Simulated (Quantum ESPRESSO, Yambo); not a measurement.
Two runs on BAs (F-43m).

```xyz
2
Lattice="0.0000 2.3885 2.3885 2.3885 0.0000 2.3885 2.3885 2.3885 0.0000" Properties=species:S:1:pos:R:3 pbc="T T T"
B     0.0000    0.0000    0.0000
As    1.1942    1.1942    1.1942
```

The cell and positions come from the Crystallography Open Database and are kept as given unless a step says otherwise.

The first (Yambo, G0W0 on PBE, norm-conserving files, 6×6×6 mesh, 144 bands, screening to 231.3 eV, Godby-Needs plasmon pole) moved the gap on the mesh from 1.29 eV to 1.91 eV.

**Question.** What gap does the second give (Yambo, one-shot COHSEX on PBE, norm-conserving files, 6×6×6 mesh, 144 bands, screening to 231.3 eV, static)?

2.60 eV, that is +0.69 eV from the first. The static limit lacks the factor Z and usually overshoots.

In the one-shot COHSEX run levels were corrected at 2 k points alone, so a gap called «on the mesh» is the least over those, and an edge elsewhere would be missed.

A denser mesh or path gives a starting gap of 1.21 eV: the GW mesh misses a band edge, so its gaps are not the fundamental one.

Measured cost of this study's runs, whether or not they are used above (PBE, BAs, 2 atoms, cutoff 100 Ry), all on 4 MPI ranks of Arm Neoverse V1, shared host:

| program | run | k-mesh | bands | wall time |
| --- | --- | --- | --- | --- |
| Quantum ESPRESSO's pw.x | SCF | 8×8×8 | – | 11 s |
| Quantum ESPRESSO's pw.x | states at fixed density | 6×6×6 | 334 | 63 s |

Each time is that of one step. Some steps read the files of earlier runs, which need not all be listed here.

[Paths, hosts, dates, memory and timing lines, banners, echoed tables and standing remarks are left out of the program output.]

[Logs are printed without paths, hosts, clocks, repeated set-up lines and the standing remarks that a program may print on its own settings, such as how far it seeks lower states.]

[Runs of the session that timed out or met a known fault of the program may be left out.]

[Hosts, paths, dates, database ids (printed as entryN), source tags and the programs' standing remarks are cut or masked in the printed files.]

[This study's Quantum ESPRESSO runs used version 7.5.]
